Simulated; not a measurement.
# V_Ga in Ga2O3 (R-3c), charge −2, part 2 of 2

Aim: the structure, spin and electronic states of V_Ga in Ga2O3 (R-3c) with charge −2. The model is a cell of 80 host atoms with 1 Ga taken out.

Plane-wave PAW DFT, PBEsol; relaxation and single points of a defect supercell at fixed charge in a uniform background.

So far: Set-up; Relaxing the atoms, PBEsol.

## 3. Single point

Level of this step: plane-wave PAW DFT, PBEsol; single point of a charged defect supercell on the structure relaxed with PBEsol; PAW set soft_1.

Defect states can disperse in a cell of this size, so the energy is taken again at a 2×2×2 shifted mesh, on the relaxed structure. This run also reports how far each state near the gap is spread, and the spin density at the nuclei.

The sampling is now a 2×2×2 shifted mesh.

Input file qm2_M1.point/input.yaml:

```yaml
crystal:
  checkpoint: "../qm2_M1.relax.run"
  host: checkpoint
total_charge: -2
basis:
  ecutwfc: 420
  xc_grid: 2
hamiltonian:
  xc: pbesol
  pseudopotentials: { kind: paw, paw: { folder: soft_1 }, xc_functional: pbe }
kpoints:
  mp_grid: { grid: [2, 2, 2], shift: [0.5, 0.5, 0.5] }
magnetization:
  spin_polarized: true
  initial_magnetization: 1
  spin_locking: { lock_magnetization: hard }
scf:
  occupations: { method: fermi_dirac, width: 0.01 }
  max_iter: 60
output:
  forces: true
  eigenvalues: true
  charged_corrections:
    epsilon: [4.48, 4.48, 4.34]
    static_epsilon: [13.08, 13.08, 18.82]
    defect_position: [0.572138, 0.572138, 0.572138]
  eigenstates: { localisation: true }
  populations: true
  efg: {}
checkpoint:
  read: "../qm2_M1.relax.run"
  write: "../qm2_M1.point.run"
  compress: false
  write_wavefunctions: false
  write_every: 100000
```

Command:

```
> dft run input.yaml --threads 8 --pin off --max-ram 15073MiB --backend cpu --events-out ev --progress --plain --runs-dir out
```

Numbers of over 12 decimals in the logs are rounded to 6 here.

Log:

```text
[...]
crystal.checkpoint: the structure is that of <dir>, a `relax` run, at its step 6: its result, under pbesol at a charge of -2 e; 79 atoms read, 0 with a starting moment; crystal.structure_sha256 for this input is
[...]
Crystal: 79 atoms, lattice volume = 776.784 Å³
Basis set: ecut = 420 eV, 15215 PW (Γ), exchange–correlation on 144×144×144 points (8 copies of the dense FFT grid, shifted against one another)
Bands: 426, of which v1, the nominal top of the filled ones, is band 347 counted from 1 (346 counted from 0)
Symmetry: 1 space group operations
[...]
k-points: 4 of 8 (time reversal used)
[...]
Starting moments: Σ|m| = 1 μB on 79 of 79 sites; this step starts from the density that it was given
[...]
SCF iter  13: F=-142963.962183 eV  HF=-142963.962183 eV  |F-HF|=5.53e-10  |Δ(HF+E_count)|=  2.91e-11  Δρ=3.83e-7 (↑1.52e-7 ↓3.83e-7)  dr2=1.95e-9  dr2_m=2.53e-10  M=1.000 μB ∫|m|=1.110 μB  ethr=1.99e-12  ⟨swp⟩=2.0  Hψ=5880  notcnv=0
SCF 1 converged in 13 iterations: F = -142963.962183 eV  dr2 = 1.95e-9
[...]
SCF converged after 13 iterations
Stability checked in part: among states of this total moment the steps that led to this state did not find it unstable. No probe was made; neither looks for a lower state of another moment (fixed_total_moment; see scf.lower_state_search)
Magnetization: 1.0000 μB (347.0000 up, 346.0000 down)
Absolute magnetization: 1.1091 μB (∫|ρ↑−ρ↓|, with the PAW one-centre terms)
[...]
Per-site moments (μB) at R_I (Å): [(-3.550859350258122e-6, 0.794584), (8.743478604994241e-6, 0.795258), (1.673590648666214e-6, 0.794574), [... 76 left out ...]
Free energy (F): -142963.962183 eV
[...]
Internal energy: -142963.956632 eV  (E = F + TS)
E sigma→0 (E₀):  -142963.959407 eV
Entropy (-TS):   -0.005551 eV (-0.070 meV/atom)
Fermi energy:    8.980968 (↑ 10.321648, ↓ 8.980968) eV
[...]
--- Forces (eV/Å), atoms counted from 1 ---
  atom   1  Ga    -0.00096576     0.00081195    -0.00940923
  atom   2  Ga    -0.00072693     0.00014874     0.01730105
  [... 8 atoms left out ...]
  atom  11  Ga    -0.01899574     0.02745000     0.02931648
  [... 9 atoms left out ...]
  atom  21  Ga     0.03307414    -0.00128654     0.02404499
  [... 13 atoms left out ...]
  atom  35  O      0.00725428     0.03450959     0.01269220
  [... 3 atoms left out ...]
  atom  39  O      0.02366852     0.00285602    -0.02370912
  [... 1 atom left out ...]
  atom  41  Ga    -0.01113131    -0.03164682     0.02884520
  [... 15 atoms left out ...]
  atom  57  O     -0.03374409    -0.00862504     0.01386799
  [... 2 atoms left out ...]
  atom  60  O     -0.01303769     0.01861432    -0.02216107
  [... 5 atoms left out ...]
  atom  66  O      0.02793196    -0.02559340     0.01380751
  [... 1 atom left out ...]
  atom  68  O     -0.00800813    -0.02060184    -0.02216131
  [... 4 atoms left out ...]
  atom  73  Ga     0.00008217    -0.00181351    -0.02328566
  [... 6 atoms left out ...]
  max |Σ_I F_I| component: 1.58e-5 eV/Å
--- PAW observables at the nuclei: V_zz in 10²¹ V/m², potentials from the cell's mean, atoms counted from 1 ---
  [... 20 lines on atoms farther from the defect left out ...]
  atom  11  Ga V_zz =    -2.993081   η = 0.9707   by run symmetry: allowed
            electrostatic potential = -4134.351712 V   contact ρ = 191120.856560 e/Å³   contact ρ_s (e/Å³): all electrons -0.184710, valence -0.181555
  [... 18 lines on atoms farther from the defect left out ...]
  atom  21  Ga V_zz =    -2.995876   η = 0.9581   by run symmetry: allowed
[...]
atom  35  O  V_zz =    +3.992798   η = 0.8180   by run symmetry: allowed
[...]
atom  39  O  V_zz =    -8.368507   η = 0.5103   by run symmetry: allowed
[...]
atom  41  Ga V_zz =    -2.997960   η = 0.9723   by run symmetry: allowed
[...]
atom  57  O  V_zz =    +4.033024   η = 0.8021   by run symmetry: allowed
[...]
atom  60  O  V_zz =    -8.373563   η = 0.5094   by run symmetry: allowed
[...]
atom  66  O  V_zz =    +4.062949   η = 0.7979   by run symmetry: allowed
[...]
atom  68  O  V_zz =    -8.384375   η = 0.5091   by run symmetry: allowed
[...]
atom  73  Ga V_zz =    +1.153849   η = 0.0046   by run symmetry: allowed
[...]
F Makov-Payne    = n/a  (the rows are of the electrons' constant alone; dft place-levels tells what screens the charge)
[...]
--- Band table (eV; the first three rows and the last of 8) ---
[...]
[... further k-points left out ...]
--- Löwdin populations: 79 sites ---
  site symbol       q [e]    m [muB]
     0     Ga     11.9907    -0.0008
     1     Ga     11.9998    -0.0003
  [... 8 atoms left out ...]
    10     Ga     11.9849    -0.0053
  [... 9 atoms left out ...]
    20     Ga     11.9850    -0.0053
  [... 13 atoms left out ...]
    34      O      6.6003     0.2113
  [... 3 atoms left out ...]
    38      O      6.6600     0.0408
  [... 1 atom left out ...]
    40     Ga     11.9850    -0.0052
  [... 15 atoms left out ...]
    56      O      6.6014     0.2083
  [... 2 atoms left out ...]
    59      O      6.6600     0.0406
  [... 5 atoms left out ...]
    65      O      6.6022     0.2061
  [... 1 atom left out ...]
    67      O      6.6601     0.0402
  [... 4 atoms left out ...]
    72     Ga     11.9901    -0.0021
  [... 6 atoms left out ...]
  spilling = 0.002607 (of n_electrons = 693.000000)
```

Wall time 3.6 min (8 threads of Arm Neoverse V1, shared host); peak memory 10 GiB; 25 min of CPU time.

Under PBEsol at a 2×2×2 shifted mesh the largest force component on this structure is 0.05 eV/Å.

States next to the filling edge at the first k-point, on the run's own zero (eigenstates.tsv). The participation number counts the atoms that a state is spread over, of 79; bands count from 0.

```csv
spin,band,energy (eV),occupation,participation,largest share on,share
down,340,8.490,1.00,35.5,O75,0.05
down,341,8.524,1.00,20.1,O66,0.11
down,342,8.752,1.00,13.4,O39,0.14
down,343,8.770,1.00,11.6,O60,0.16
down,344,8.785,1.00,8.3,O39,0.20
down,345,8.983,0.46,7.4,O66,0.21
down,346,9.014,0.04,9.9,O35,0.18
down,347,11.870,0.00,78.0,Ga3,0.02
down,348,13.669,0.00,77.8,Ga2,0.02
down,349,14.737,0.00,63.7,Ga44,0.04
down,350,14.742,0.00,65.5,Ga24,0.03
up,341,8.460,1.00,35.8,O75,0.06
up,342,8.547,1.00,13.1,O35,0.15
up,343,8.601,1.00,11.6,O66,0.16
up,344,8.648,1.00,13.9,O39,0.14
up,345,8.722,1.00,8.2,O60,0.20
up,346,8.784,1.00,10.5,O68,0.17
up,347,11.856,0.00,78.0,Ga3,0.02
up,348,13.656,0.00,77.9,Ga2,0.02
up,349,14.730,0.00,59.9,Ga44,0.05
up,350,14.731,0.00,61.0,Ga24,0.05
up,351,14.742,0.00,44.1,Ga3,0.07
```

Valence electrons by atom (Löwdin), nearest atoms first, with the excess over far atoms of the same element, which can also hold differences between inequivalent host sites (the log counts sites from 0):

```csv
atom,distance from the centre (Å),electrons,excess
O35,2.08,6.600,-0.056
O66,2.08,6.602,-0.054
O57,2.08,6.601,-0.055
O68,2.21,6.660,0.004
O39,2.21,6.660,0.004
O60,2.21,6.660,0.004
Ga73,2.63,11.990,-0.008
Ga21,2.79,11.985,-0.013
```

The largest moments in the atoms' spheres: O35 0.17, O57 0.17, O66 0.17, O6 0.05, O5 0.05, O7 0.05 μB.

Contact couplings A = (2/3) μ0 ge μB gN μN ρs / (2S h), for each element's most abundant magnetic isotope:

```csv
atom,isotope,distance from the centre (Å),contact spin density (e/Å³),A (MHz)
Ga4,69Ga,6.00,-0.389,-62.0
Ga22,69Ga,3.64,-0.223,-35.5
Ga12,69Ga,3.65,-0.220,-35.1
Ga42,69Ga,3.65,-0.218,-34.8
Ga34,69Ga,3.29,-0.189,-30.1
Ga54,69Ga,3.30,-0.187,-29.7
Ga21,69Ga,2.79,-0.186,-29.6
Ga64,69Ga,3.29,-0.185,-29.5
Ga11,69Ga,2.80,-0.185,-29.4
Ga41,69Ga,2.80,-0.183,-29.2
```

From the caveats of place-levels on the PBEsol run of this state at a 2×2×2 shifted mesh, each cut to its opening words:

- charge −2 (1 μB): it parts from the run at its places by a charge that spreads by about 2.4 Å along one vector (1.4 Å or more is wide), by its potential at epsilon [4.48, 4.48, [...]

## 4. Summary of results

| Item | Value |
| --- | --- |
| charge | −2 |
| total moment | 1.00 μB, locked in the input |
| energy gained in the first finished relaxation of this state as set up | 3.83 eV, from the randomly displaced start |
| largest displacement from the ideal sites | 0.21 Å |
| atoms nearest to the centre | O 2.08, O 2.08, O 2.08, O 2.21, O 2.21, O 2.21 Å |
| correction by place-levels, image charge and alignment (PBEsol) | 1.33 eV |
| states at the filling edge | filled in part |
| largest moment in an atom's sphere | 0.17 μB on O35; 2 others come within a tenth of that |

In words: At charge −2 the cell relaxes by 3.83 eV from its start (a figure that depends in part on that start) in its first finished relaxation; after the last one (PBEsol) atoms stand up to 0.21 Å from the ideal sites. place-levels (PBEsol) holds charge −2 at 1 μB, and puts (−1/−2) at 0.73 eV and (−2/−3) at 1.17 eV above the valence top, with a gap of 2.70 eV. The energy fell by 3.834 eV from the randomly displaced start; against the sites as typed, Ga73 ends farthest off, by 0.21 Å, once the mean shift is taken out. Against a neutral run at the same places, place-levels reads the difference in charge as wide (2.42 Å where it is widest against the cell, wide from 1.43 Å); the carrier so read can be that of either run. Under PBEsol at a 2×2×2 shifted mesh, some levels at the filling edge are filled in part, under a smearing of 0.01 eV. What this leaves open: PBEsol makes the gap too small and tends to spread out bound carriers.

[Logs are printed without paths, hosts, clocks, repeated set-up lines and the standing remarks that a program may print on its own settings, such as how far it seeks lower states.]

[Hosts, paths, dates, database ids (printed as entryN), source tags and the programs' standing remarks are cut or masked in the printed files.]

[A defect's name tells the site on which it was built; relaxed atoms can leave that site.]

[For some hosts the program warned that the k-mesh of the response run may be too coarse for force constants and the static dielectric constant; such warnings are not shown here.]
